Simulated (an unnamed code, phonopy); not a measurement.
# InPd: optical frequency at Gamma without the LO-TO term against V/V0, fitted and tested on a withheld row

System: InPd, 1 In and 1 Pd in the cell, space group Pm-3m. Cell as run: a = 3.247, b = 3.247, c = 3.247 Å, angles 90.0, 90.0, 90.0°, 2 atoms. From the study “InPd (Pm-3m): a volume series of phonon spectra”.

Method: DFT PBEsol, scalar-relativistic, plane waves, PAW (unnamed code). Settings shared by all rows: cutoff 420 eV.

Computed values, one withheld:

| V/V0 | optical frequency at Gamma without the LO-TO term (cm⁻¹) |
| --- | --- |
| 0.98 | 153.51 |
| 1 | 144.84 |
| 1.02 | ? |
| 1.04 | 128.39 |
| 1.06 | 120.56 |
| 1.085 | 111.11 |

Q: What optical frequency at Gamma without the LO-TO term should the row at V/V0 = 1.02 hold? Fit a suitable law to the other rows.

**Law.** A mode with a constant Grüneisen parameter γ obeys ln ω = const − γ ln V, a straight line in u = ln(V/1.04). In symbols, ln ω = c0 + c1 u, with optical frequency at Gamma without the LO-TO term in cm⁻¹.

**Fit.** Least squares on 5 rows: the means are -0.0074474 for u and 4.87342 for ln ω; the sums about the means are Sxx = 0.00694917 and Sxy = -0.021988. So c1 = Sxy/Sxx = -3.1641 and c0 = 4.87342 − c1 × (-0.0074474) = 4.8499.

| V/V0 | u | ln ω | computed | fit | computed − fit |
| --- | --- | --- | --- | --- | --- |
| 0.98 | -0.059423 | 5.0338 | 153.51 | 154.149 | -0.639 |
| 1 | -0.039221 | 4.9756 | 144.84 | 144.604 | 0.236 |
| 1.04 | 0 | 4.8551 | 128.39 | 127.728 | 0.662 |
| 1.06 | 0.019048 | 4.7921 | 120.56 | 120.257 | 0.303 |
| 1.085 | 0.042359 | 4.7105 | 111.11 | 111.706 | -0.596 |

The slope gives γ = −c1 = 3.16: the frequency falls as the cell expands.

**Prediction.** At V/V0 = 1.02, u = -0.019418, the fit gives ln ω = 4.9113, so the law predicts 135.821 cm⁻¹. The computed value is 136.47 cm⁻¹, 0.649 above the prediction (0.5 % of it). The row lies between fitted rows, so this is an interpolation.

Measured cost of this study's runs, whether or not they are used above (unnamed code, PBEsol, InPd, 2 atoms, cutoff 420 eV), all on 4 threads of Arm Neoverse V2, shared host:

| run | k-mesh | q-mesh | runs | wall time |
| --- | --- | --- | --- | --- |
| SCF | 6×6×6 | – | 1 | 0.37 s |
| cell relaxation | 14×14×14 | – | 1 | 5 s |
| cell relaxation | 16×16×16 | – | 1 | 4.9 s |
| DFPT phonons | 16×16×16 | 4×4×4 | 6 | 8.5 to 9 min each |
| SCF | 16×16×16 | – | 5 | 1.2 s each |

[Hosts, paths, dates, database ids (printed as entryN), source tags and the programs' standing remarks are cut or masked in the printed files.]

[A step with changed settings may run another functional than the one named; its input shows which.]
